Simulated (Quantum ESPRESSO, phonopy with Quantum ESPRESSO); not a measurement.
# GaAs (F-43m): phonons against volume

Aim: how the vibrations of GaAs shift with volume, and the expansion that follows.

Measurements to reproduce:
- volume expansion coefficient 16.2 1e-6/K, heat capacity C_P per formula unit 46.8 J/mol/K and bulk modulus 74.8 GPa near room temperature (given in “High-Throughput Prediction of Finite-Temperature Properties using the Quasi-Harmonic Approximation”, 2016, arXiv:1603.06924)

Program: Quantum ESPRESSO 7.5. Level of theory: DFT LDA, scalar-relativistic, plane waves, GBRV ultrasoft pseudopotentials. Results are calculated unless marked as measured.

Most raw output is cut from this account.

## Step 1: The structure

The structure is cubic, space group F-43m (No. 216). Conventional cell: a = 5.654 Å, b = 5.654 Å, c = 5.654 Å, α = 90.00°, β = 90.00°, γ = 90.00°. Ga has 4 As at 2.45 Å nearest. Nearest to As lie 4 Ga at 2.45 Å. Farther neighbours are not listed.

Coordinates:

```cif
data_structure
_symmetry_space_group_name_H-M 'P 1'
_symmetry_Int_Tables_number 1
_cell_length_a 3.9978
_cell_length_b 3.9978
_cell_length_c 3.9978
_cell_angle_alpha 60.000
_cell_angle_beta 60.000
_cell_angle_gamma 60.000
_cell_volume 45.18
loop_
_atom_site_label
_atom_site_type_symbol
_atom_site_fract_x
_atom_site_fract_y
_atom_site_fract_z
_atom_site_occupancy
Ga1 Ga 0.00000 0.00000 0.00000 1
As2 As 0.25000 0.25000 0.25000 1
```

## Step 2: Probe on a coarse mesh

A cheap single point shows whether the cell is a metal or an insulator and how far it is from rest; that sets the k-mesh and the occupations of what follows.

Input file probe.in:

```
&CONTROL
  calculation = 'scf'
  prefix      = 'x'
  outdir      = './tmp'
  pseudo_dir  = './pseudo'
  tprnfor     = .true.
  tstress     = .true.
  verbosity   = 'high'
/
&SYSTEM
  ibrav       = 0
  nat         = 2
  ntyp        = 2
  ecutwfc     = 45.0
  ecutrho     = 270.0
  occupations = 'smearing'
  smearing    = 'gaussian'
  degauss     = 0.01
/
&ELECTRONS
  conv_thr         = 1.0d-07
  mixing_beta      = 0.7
  electron_maxstep = 100
/
ATOMIC_SPECIES
 Ga     69.7230  Ga.upf
 As     74.9216  As.upf
CELL_PARAMETERS angstrom
     0.000000000    2.826850000    2.826850000
     2.826850000    0.000000000    2.826850000
     2.826850000    2.826850000    0.000000000
ATOMIC_POSITIONS crystal
 Ga     0.000000000   0.000000000   0.000000000
 As     0.250000000   0.250000000   0.250000000
K_POINTS automatic
 6 6 6 0 0 0
```

Command:

```sh
OMP_NUM_THREADS=1 mpirun -n 4 pw.x -nk 4 -in probe.in > probe.out
```

Run time: 4.7 s. Hardware: 4 MPI ranks of Intel Xeon Platinum 8488C (Sapphire Rapids), shared host.

This step gave:

- volume per atom: 22.59 Å³
- pressure: -2.467 GPa
- gap on the k-mesh: 0.2850 eV

The start is under -2.5 GPa at this level and looks like an insulator or semiconductor on this mesh.

## Step 3: Relaxation

The vibrations must be taken about the equilibrium of this functional, not about the starting cell, so the structure is relaxed.

Input file relax.in:

```
&CONTROL
  calculation   = 'vc-relax'
  prefix        = 'x'
  outdir        = './tmp'
  pseudo_dir    = './pseudo'
  tprnfor       = .true.
  tstress       = .true.
  forc_conv_thr = 2.0d-05
  etot_conv_thr = 1.0d-07
  nstep         = 40
/
&SYSTEM
  ibrav       = 0
  nat         = 2
  ntyp        = 2
  ecutwfc     = 45.0
  ecutrho     = 270.0
  occupations = 'smearing'
  smearing    = 'gaussian'
  degauss     = 0.002
/
&ELECTRONS
  conv_thr         = 1.0d-11
  mixing_beta      = 0.7
  electron_maxstep = 100
/
&IONS
/
&CELL
  press_conv_thr = 0.1
/
ATOMIC_SPECIES
 Ga     69.7230  Ga.upf
 As     74.9216  As.upf
CELL_PARAMETERS angstrom
     0.000000000    2.826850000    2.826850000
     2.826850000    0.000000000    2.826850000
     2.826850000    2.826850000    0.000000000
ATOMIC_POSITIONS crystal
 Ga     0.000000000   0.000000000   0.000000000
 As     0.250000000   0.250000000   0.250000000
K_POINTS automatic
 12 12 12 0 0 0
```

Command:

```sh
OMP_NUM_THREADS=1 mpirun -n 4 pw.x -nk 4 -in relax.in > relax.out
```

Run time: 46 s. Hardware: 4 MPI ranks; 3.1 min of CPU time.

Relaxation path:

| step | energy less that of the first step (eV) | largest force (eV/Å) | volume (Å³) |
| --- | --- | --- | --- |
| 1 | 0.0000 | 0.0000 | 45.18 |
| 2 | -0.0044 | 0.0000 | 44.73 |
| 3 | -0.0071 | 0.0000 | 44.07 |
| 4 | -0.0072 | 0.0000 | 43.99 |
| 5 | -0.0072 | 0.0000 | 43.99 |
| 6 | -0.0042 | 0.0000 | 43.99 |

| conventional cell, symmetrised | before | after | change |
| --- | --- | --- | --- |
| a (Å) | 5.654 | 5.604 | -0.9 % |
| b (Å) | 5.654 | 5.604 | -0.9 % |
| c (Å) | 5.654 | 5.604 | -0.9 % |
| volume (Å³/atom) | 22.59 | 22.00 | -2.6 % |

Final coordinates:

```
CELL_PARAMETERS angstrom
0.00000 2.80183 2.80183
2.80183 0.00000 2.80183
2.80183 2.80183 0.00000
ATOMIC_POSITIONS crystal
Ga 0.00000 0.00000 0.00000
As 0.25000 0.25000 0.25000
```

Numbers from this step:

| Item | Value |
| --- | --- |
| volume per atom | 22.00 Å³ |
| pressure | -0.037 GPa |
| gap on the k-mesh | 0.4904 eV |

After the last step pw.x solved the final cell once more on a basis chosen for it, which moves the energy without moving the atoms.

## Step 4: Ground state at this cell

A tight ground state at this cell gives the energy and pressure of this member.

Input file scf.in:

```
&CONTROL
  calculation = 'scf'
  prefix      = 'x'
  outdir      = './tmp'
  pseudo_dir  = './pseudo'
  tprnfor     = .true.
  tstress     = .true.
/
&SYSTEM
  ibrav       = 0
  nat         = 2
  ntyp        = 2
  ecutwfc     = 45.0
  ecutrho     = 270.0
  occupations = 'smearing'
  smearing    = 'gaussian'
  degauss     = 0.002
/
&ELECTRONS
  conv_thr         = 1.0d-12
  mixing_beta      = 0.7
  electron_maxstep = 100
/
ATOMIC_SPECIES
 Ga     69.7230  Ga.upf
 As     74.9216  As.upf
CELL_PARAMETERS angstrom
     0.000000000    2.801829667    2.801829667
     2.801829667    0.000000000    2.801829667
     2.801829667    2.801829667    0.000000000
ATOMIC_POSITIONS crystal
 Ga     0.000000000   0.000000000   0.000000000
 As     0.250000000   0.250000000   0.250000000
K_POINTS automatic
 12 12 12 0 0 0
```

Command:

```sh
OMP_NUM_THREADS=1 mpirun -n 4 pw.x -nk 4 -in scf.in > scf.out
```

Run time: 16 s. Hardware: 4 MPI ranks; 62 s of CPU time.

On a basis chosen for the relaxed cell the pressure is -0.037 GPa, small enough for phonons.

## Step 5: A displaced supercell, k-mesh 4×4×4

One atom (for the harmonic constants) or a pair of atoms (for the cubic ones) is moved by a few hundredths of an ångström; the forces on all atoms give a column of force constants. The threshold is tight because the forces are small.

System of this step: GaAs. The structure is monoclinic, space group Cm (No. 8). The conventional cell has a = 13.726 Å, b = 7.925 Å, c = 7.925 Å, α = 90.00°, β = 125.26°, γ = 90.00°. Nearest to Ga lie 4 As at 2.41 to 2.44 Å. Nearest to Ga lie 4 As at 2.43 Å. Ga has 4 As at 2.43 Å nearest. Nearest to Ga lie 4 As at 2.43 Å. Farther neighbours are not listed.

Input file disp-00001.in:

```
&CONTROL
  calculation = 'scf'
  prefix      = 'x'
  outdir      = './tmp'
  pseudo_dir  = './pseudo'
  tprnfor     = .true.
  disk_io     = 'none'
/
&SYSTEM
  ibrav       = 0
  nat         = 16
  ntyp        = 2
  ecutwfc     = 45.0
  ecutrho     = 270.0
  occupations = 'smearing'
  smearing    = 'gaussian'
  degauss     = 0.002
/
&ELECTRONS
  conv_thr         = 1.0d-11
  mixing_beta      = 0.7
  electron_maxstep = 100
/
ATOMIC_SPECIES
 Ga     69.7230  Ga.upf
 As     74.9216  As.upf
CELL_PARAMETERS angstrom
     0.000000000    5.603659334    5.603659334
     5.603659334    0.000000000    5.603659334
     5.603659334    5.603659334    0.000000000
ATOMIC_POSITIONS crystal
 Ga     0.002523732   0.000000000   0.000000000
 Ga     0.500000000   0.000000000   0.000000000
 Ga     0.000000000   0.500000000   0.000000000
 Ga     0.500000000   0.500000000   0.000000000
 Ga     0.000000000   0.000000000   0.500000000
 Ga     0.500000000   0.000000000   0.500000000
 Ga     0.000000000   0.500000000   0.500000000
 Ga     0.500000000   0.500000000   0.500000000
 As     0.125000000   0.125000000   0.125000000
 As     0.625000000   0.125000000   0.125000000
 As     0.125000000   0.625000000   0.125000000
 As     0.625000000   0.625000000   0.125000000
 As     0.125000000   0.125000000   0.625000000
 As     0.625000000   0.125000000   0.625000000
 As     0.125000000   0.625000000   0.625000000
 As     0.625000000   0.625000000   0.625000000
K_POINTS automatic
 4 4 4 0 0 0
```

Command:

```sh
OMP_NUM_THREADS=1 mpirun -n 2 pw.x -nk 2 -in disp-00001.in > disp-00001.out
```

It took 13 min on 2 MPI ranks; 26 min of CPU time.

This step gave:

```
gap on the k-mesh : 0.4810 eV
```

Force by atom:

| atom | x (eV/Å) | y (eV/Å) | z (eV/Å) | size |
| --- | --- | --- | --- | --- |
| Ga1 | -0.005 | -0.145 | -0.145 | 0.206 |
| Ga2 | 0.000 | 0.017 | 0.017 | 0.024 |
| Ga3 | 0.008 | -0.014 | 0.008 | 0.018 |
| Ga4 | -0.009 | 0.008 | -0.014 | 0.018 |
| Ga5 | 0.008 | 0.008 | -0.014 | 0.018 |
| Ga6 | -0.009 | -0.014 | 0.008 | 0.018 |
| Ga7 | 0.000 | 0.000 | 0.000 | 0.000 |
| Ga8 | 0.000 | 0.002 | 0.002 | 0.003 |
| As9 | 0.056 | 0.064 | 0.064 | 0.106 |
| As10 | -0.051 | 0.061 | 0.061 | 0.100 |
| As11 | 0.000 | 0.009 | 0.010 | 0.013 |
| As12 | 0.000 | -0.003 | -0.003 | 0.004 |
| As13 | 0.000 | 0.010 | 0.009 | 0.013 |
| As14 | 0.000 | -0.003 | -0.003 | 0.004 |
| As15 | -0.003 | 0.000 | 0.000 | 0.003 |
| As16 | 0.003 | 0.000 | 0.000 | 0.003 |

At this level the gap is 0.48 eV on the k-mesh of the self-consistent run, which can miss the band edges.

## Step 6: A displaced supercell, k-mesh 4×4×4 (run 2)

disp-00002.in, as its differences from disp-00001.in of step 5:

```diff
@@ -31,3 +31,3 @@
 ATOMIC_POSITIONS crystal
- Ga     0.002523732   0.000000000   0.000000000
+ Ga     0.000000000   0.000000000   0.000000000
  Ga     0.500000000   0.000000000   0.000000000
@@ -39,3 +39,3 @@
  Ga     0.500000000   0.500000000   0.500000000
- As     0.125000000   0.125000000   0.125000000
+ As     0.127523732   0.125000000   0.125000000
  As     0.625000000   0.125000000   0.125000000
```

Command:

```sh
OMP_NUM_THREADS=1 mpirun -n 2 pw.x -nk 2 -in disp-00002.in > disp-00002.out
```

It took 14 min on 2 MPI ranks.

## Step 7: Lattice dynamics at this volume, k-mesh 8×8×8, supercell k mesh 4×4×4

This step: DFT LDA, scalar-relativistic, plane waves, GBRV ultrasoft pseudopotentials (phonopy with Quantum ESPRESSO 4.10.0 / 7.5).

Run time: 14 min. Hardware: 4 threads; 54 min of CPU time.

Numbers from this step:

```yaml
point_group: -43m
highest_frequency: 271.3 cm⁻¹
debye_temperature_from_the_second_moment: 374 K
lowest_frequency_on_the_path: 0 cm⁻¹
zero_point_energy: 0.06792 eV/cell
gamma_frequencies: 0, 0, 0, 271.2, 271.2, 271.2 cm⁻¹ (negative: imaginary)
```

Phonopy, no LO-TO term. The phonon branches at the labelled points (cm⁻¹):

| point | branch 1 | branch 2 | branch 3 | branch 4 | branch 5 | branch 6 |
| --- | --- | --- | --- | --- | --- | --- |
| Γ | 0 | 0 | 0 | 271 | 271 | 271 |
| halfway | 53 | 53 | 136 | 264 | 264 | 268 |
| X | 74 | 74 | 222 | 238 | 256 | 256 |
| halfway | 73 | 91 | 218 | 230 | 256 | 261 |
| U | 70 | 118 | 207 | 222 | 258 | 267 |
| jump to K | 70 | 118 | 207 | 222 | 258 | 267 |
| halfway | 44 | 78 | 138 | 260 | 266 | 268 |
| Γ | 0 | 0 | 0 | 271 | 271 | 271 |
| halfway | 40 | 40 | 126 | 266 | 268 | 268 |
| L | 58 | 58 | 206 | 239 | 264 | 264 |
| halfway | 68 | 106 | 198 | 230 | 262 | 267 |
| W | 94 | 114 | 211 | 211 | 260 | 266 |
| halfway | 84 | 94 | 216 | 224 | 258 | 262 |
| X | 74 | 74 | 222 | 238 | 256 | 256 |

Harmonic. Thermo, by row:

| T (K) | F_vib (meV/atom) | S (J/mol-atom/K) | C_V (J/mol-atom/K) |
| --- | --- | --- | --- |
| 0 | 33.96 | 0 | 0 |
| 50 | 33.21 | 4.279 | 6.961 |
| 100 | 29.13 | 11.53 | 14.47 |
| 150 | 21.35 | 18.34 | 18.91 |
| 200 | 10.3 | 24.12 | 21.18 |
| 250 | -3.49 | 28.99 | 22.41 |
| 300 | -19.62 | 33.15 | 23.13 |
| 350 | -37.75 | 36.75 | 23.59 |
| 400 | -57.63 | 39.92 | 23.89 |
| 450 | -79.06 | 42.74 | 24.1 |
| 500 | -101.9 | 45.29 | 24.26 |
| 550 | -126 | 47.61 | 24.38 |
| 600 | -151.2 | 49.73 | 24.46 |
| 650 | -177.5 | 51.7 | 24.53 |
| 700 | -204.8 | 53.52 | 24.59 |
| 750 | -232.9 | 55.21 | 24.63 |
| 800 | -262 | 56.8 | 24.67 |
| 850 | -291.8 | 58.3 | 24.7 |
| 900 | -322.4 | 59.71 | 24.73 |
| 950 | -353.7 | 61.05 | 24.75 |
| 1000 | -385.6 | 62.32 | 24.77 |

The modes has structure finer than the step of the table below, so its rows give means over 10 cm⁻¹, whole bins alone (the curve runs from -10 to 289 cm⁻¹). Peaks (cm⁻¹: height): As 59.7: 0.0203, 266.8: 0.105; Ga 69.1: 0.0227, 266.8: 0.108.

Phonopy on the run's constants, 17x17x17 mesh, Gaussian sigma 2.1 cm⁻¹. The modes by wavenumber; means over each step; values in 1/cm⁻¹/cell:

| wavenumber (cm⁻¹) | As | Ga |
| --- | --- | --- |
| 0 | 3.3e-5 | 3.1e-5 |
| 10 | 3.1e-4 | 2.9e-4 |
| 20 | 0.00115 | 0.00109 |
| 30 | 0.00273 | 0.00261 |
| 40 | 0.00497 | 0.00488 |
| 50 | 0.00975 | 0.00988 |
| 60 | 0.0191 | 0.0202 |
| 70 | 0.0190 | 0.0215 |
| 80 | 0.0119 | 0.0137 |
| 90 | 0.00847 | 0.00943 |
| 100 | 0.00813 | 0.00857 |
| 110 | 0.00850 | 0.00869 |
| 120 | 0.00715 | 0.00715 |
| 130 | 0.00200 | 0.00187 |
| 140 | 0.00202 | 0.00184 |
| 150 | 0.00273 | 0.00249 |
| 160 | 0.00345 | 0.00314 |
| 170 | 0.00453 | 0.00413 |
| 180 | 0.00625 | 0.00576 |
| 190 | 0.00986 | 0.00927 |
| 200 | 0.0118 | 0.0105 |
| 210 | 0.00513 | 0.00276 |
| 220 | 0.00607 | 0.00551 |
| 230 | 0.0105 | 0.0119 |
| 240 | 0.0103 | 0.0115 |
| 250 | 0.0101 | 0.0104 |
| 260 | 0.0619 | 0.0574 |
| 270 | 0.0522 | 0.0536 |
| 280 | 1.7e-4 | 1.8e-4 |

No LO-TO term. Modes at Γ, with each element's share of the kinetic energy:

| mode | frequency (cm⁻¹) | symmetry | Ga % | As % |
| --- | --- | --- | --- | --- |
| 1 | 0.0 | T2 | 48 | 52 |
| 2 | 0.0 | T2 | 48 | 52 |
| 3 | 0.0 | T2 | 48 | 52 |
| 4 | 271.2 | T2 | 52 | 48 |
| 5 | 271.2 | T2 | 52 | 48 |
| 6 | 271.2 | T2 | 52 | 48 |

Displacements in mode 6 (271.2 cm⁻¹), the largest set to 1:
```
Ga1  0.00  1.00  0.03
As2  0.00 -0.93 -0.03
```

No mode is imaginary beyond numerical noise along the path.

The time given is that of the 2 pw.x runs on displaced cells behind this step, not all of which are shown.

## Step 8: Ground state at this cell, V/V0 1.015

This step: DFT LDA, scalar-relativistic, plane waves, GBRV ultrasoft pseudopotentials (Quantum ESPRESSO 7.5).

System of this step: GaAs. Symmetry: F-43m, No. 216, cubic system. Conventional cell: a = 5.632 Å, b = 5.632 Å, c = 5.632 Å, α = 90.00°, β = 90.00°, γ = 90.00°. Nearest to Ga lie 4 As at 2.44 Å. Nearest to As lie 4 Ga at 2.44 Å. Farther neighbours are not listed.

scf.in: that of step 4 with these lines changed.

```diff
@@ -27,5 +27,5 @@
 CELL_PARAMETERS angstrom
-     0.000000000    2.801829667    2.801829667
-     2.801829667    0.000000000    2.801829667
-     2.801829667    2.801829667    0.000000000
+     0.000000000    2.815769348    2.815769348
+     2.815769348    0.000000000    2.815769348
+     2.815769348    2.815769348    0.000000000
 ATOMIC_POSITIONS crystal
```

Command:

```sh
OMP_NUM_THREADS=1 mpirun -n 4 pw.x -nk 4 -in scf.in > scf.out
```

Wall time 14 s (4 MPI ranks); 55 s of CPU time.

At this level the gap is 0.38 eV on the k-mesh of the self-consistent run, which can miss the band edges.

## Step 9: A displaced supercell, k-mesh 4×4×4 (run 3)

System of this step: GaAs. It takes space group Cm (No. 8, monoclinic). Conventional cell: a = 13.794 Å, b = 7.964 Å, c = 7.964 Å, α = 90.00°, β = 125.26°, γ = 90.00°. Nearest to Ga lie 4 As at 2.42 to 2.45 Å. Nearest to Ga lie 4 As at 2.44 Å. Ga has 4 As at 2.44 Å nearest. Ga has 4 As at 2.44 Å nearest. Farther neighbours are not listed.

disp-00001.in: that of step 5 with these lines changed.

```diff
@@ -27,7 +27,7 @@
 CELL_PARAMETERS angstrom
-     0.000000000    5.603659334    5.603659334
-     5.603659334    0.000000000    5.603659334
-     5.603659334    5.603659334    0.000000000
+     0.000000000    5.631538695    5.631538695
+     5.631538695    0.000000000    5.631538695
+     5.631538695    5.631538695    0.000000000
 ATOMIC_POSITIONS crystal
- Ga     0.002523732   0.000000000   0.000000000
+ Ga     0.002511238   0.000000000   0.000000000
  Ga     0.500000000   0.000000000   0.000000000
```

Command:

```sh
OMP_NUM_THREADS=1 mpirun -n 2 pw.x -nk 2 -in disp-00001.in > disp-00001.out
```

Run time: 15 min. Hardware: 2 MPI ranks; 30 min of CPU time.

## Step 10: Lattice dynamics at this volume, k-mesh 8×8×8, supercell k mesh 4×4×4 (run 2)

This step: DFT LDA, scalar-relativistic, plane waves, GBRV ultrasoft pseudopotentials (phonopy with Quantum ESPRESSO 4.10.0 / 7.5).

The job ended after 15 min (4 threads).

Phonopy, no LO-TO term. The phonon branches at the labelled points (cm⁻¹):

| point | branch 1 | branch 2 | branch 3 | branch 4 | branch 5 | branch 6 |
| --- | --- | --- | --- | --- | --- | --- |
| Γ | 0 | 0 | 0 | 266 | 266 | 266 |
| halfway | 54 | 54 | 133 | 259 | 259 | 263 |
| X | 76 | 76 | 218 | 234 | 249 | 249 |
| halfway | 74 | 92 | 214 | 226 | 250 | 255 |
| U | 71 | 119 | 203 | 218 | 252 | 260 |
| jump to K | 71 | 119 | 203 | 218 | 252 | 260 |
| halfway | 45 | 78 | 136 | 256 | 261 | 262 |
| Γ | 0 | 0 | 0 | 266 | 266 | 266 |
| halfway | 41 | 41 | 124 | 261 | 262 | 262 |
| L | 59 | 59 | 205 | 233 | 258 | 258 |
| halfway | 69 | 106 | 195 | 225 | 256 | 261 |
| W | 95 | 115 | 207 | 207 | 254 | 260 |
| halfway | 85 | 95 | 212 | 220 | 252 | 256 |
| X | 76 | 76 | 218 | 234 | 249 | 249 |

No mode is imaginary beyond numerical noise along the path. The highest zone-centre mode (no LO–TO term) moved by -1.8 % for a volume change of +1.5 %.

The time given is that of the 2 pw.x runs on displaced cells behind this step, not all of which are shown.

## Step 11: Self-consistent run, V/V0 0.985

This step: DFT LDA, scalar-relativistic, plane waves, GBRV ultrasoft pseudopotentials (Quantum ESPRESSO 7.5).

System of this step: GaAs. It takes space group F-43m (No. 216, cubic). Conventional cell: a = 5.575 Å, b = 5.575 Å, c = 5.575 Å, α = 90.00°, β = 90.00°, γ = 90.00°. Nearest to Ga lie 4 As at 2.41 Å. Nearest to As lie 4 Ga at 2.41 Å. Farther neighbours are not listed.

scf.in: that of step 8 with these lines changed.

```diff
@@ -27,5 +27,5 @@
 CELL_PARAMETERS angstrom
-     0.000000000    2.815769348    2.815769348
-     2.815769348    0.000000000    2.815769348
-     2.815769348    2.815769348    0.000000000
+     0.000000000    2.787749883    2.787749883
+     2.787749883    0.000000000    2.787749883
+     2.787749883    2.787749883    0.000000000
 ATOMIC_POSITIONS crystal
```

Command:

```sh
OMP_NUM_THREADS=1 mpirun -n 4 pw.x -nk 4 -in scf.in > scf.out
```

Run time: 9.7 s. Hardware: 4 MPI ranks.

The run ends at a pressure of 1.15 GPa.

## Step 12: Forces on a displaced cell, k-mesh 3×3×3

System of this step: GaAs. Symmetry: Cm, No. 8, monoclinic system. The conventional cell has a = 13.657 Å, b = 7.885 Å, c = 7.885 Å, α = 90.00°, β = 125.26°, γ = 90.00°. Ga has 4 As at 2.40 to 2.43 Å nearest. Nearest to Ga lie 4 As at 2.41 Å. Ga has 4 As at 2.41 Å nearest. Farther neighbours are not listed.

disp-00001.in: that of step 9 with these lines changed.

```diff
@@ -27,7 +27,7 @@
 CELL_PARAMETERS angstrom
-     0.000000000    5.631538695    5.631538695
-     5.631538695    0.000000000    5.631538695
-     5.631538695    5.631538695    0.000000000
+     0.000000000    5.575499767    5.575499767
+     5.575499767    0.000000000    5.575499767
+     5.575499767    5.575499767    0.000000000
 ATOMIC_POSITIONS crystal
- Ga     0.002511238   0.000000000   0.000000000
+ Ga     0.002536479   0.000000000   0.000000000
  Ga     0.500000000   0.000000000   0.000000000
@@ -48,2 +48,2 @@
 K_POINTS automatic
- 4 4 4 0 0 0
+ 3 3 3 0 0 0
```

Command:

```sh
OMP_NUM_THREADS=1 mpirun -n 2 pw.x -nk 2 -in disp-00001.in > disp-00001.out
```

It took 6.1 min on 2 MPI ranks.

## Step 13: Phonons, k-mesh 6×6×6, supercell k mesh 3×3×3

This step: DFT LDA, scalar-relativistic, plane waves, GBRV ultrasoft pseudopotentials (phonopy with Quantum ESPRESSO 4.10.0 / 7.5).

Elapsed: 6.1 min, on 4 threads; 24 min of CPU time.

No mode is imaginary beyond numerical noise along the path. The highest zone-centre mode (no LO–TO term) moved by +2.0 % for a volume change of -1.5 %.

The time given is that of the 2 pw.x runs on displaced cells behind this step, not all of which are shown.

## Step 14: Ground state at this cell, V/V0 1.03

This step: DFT LDA, scalar-relativistic, plane waves, GBRV ultrasoft pseudopotentials (Quantum ESPRESSO 7.5).

System of this step: GaAs. The structure is cubic, space group F-43m (No. 216). Conventional cell: a = 5.659 Å, b = 5.659 Å, c = 5.659 Å, α = 90.00°, β = 90.00°, γ = 90.00°. Nearest to Ga lie 4 As at 2.45 Å. Nearest to As lie 4 Ga at 2.45 Å. Farther neighbours are not listed.

scf.in: that of step 11 with these lines changed.

```diff
@@ -27,5 +27,5 @@
 CELL_PARAMETERS angstrom
-     0.000000000    2.787749883    2.787749883
-     2.787749883    0.000000000    2.787749883
-     2.787749883    2.787749883    0.000000000
+     0.000000000    2.829572359    2.829572359
+     2.829572359    0.000000000    2.829572359
+     2.829572359    2.829572359    0.000000000
 ATOMIC_POSITIONS crystal
```

Command:

```sh
OMP_NUM_THREADS=1 mpirun -n 4 pw.x -nk 4 -in scf.in > scf.out
```

Run time: 14 s. Hardware: 4 MPI ranks; 56 s of CPU time.

The run ends at a pressure of -2.12 GPa.

(Continued in part 2 of 2.)

[Logs are printed without paths, hosts, clocks, repeated set-up lines and the standing remarks that a program may print on its own settings, such as how far it seeks lower states.]

[Hosts, paths, dates, database ids (printed as entryN), source tags and the programs' standing remarks are cut or masked in the printed files.]

[A step with changed settings may run another functional than the one named; its input shows which.]

[Pressures of single members of a volume series are the stress at the run's cutoff; with an incomplete basis they can lie off −dE/dV of the same runs, and they are not shown converged.]
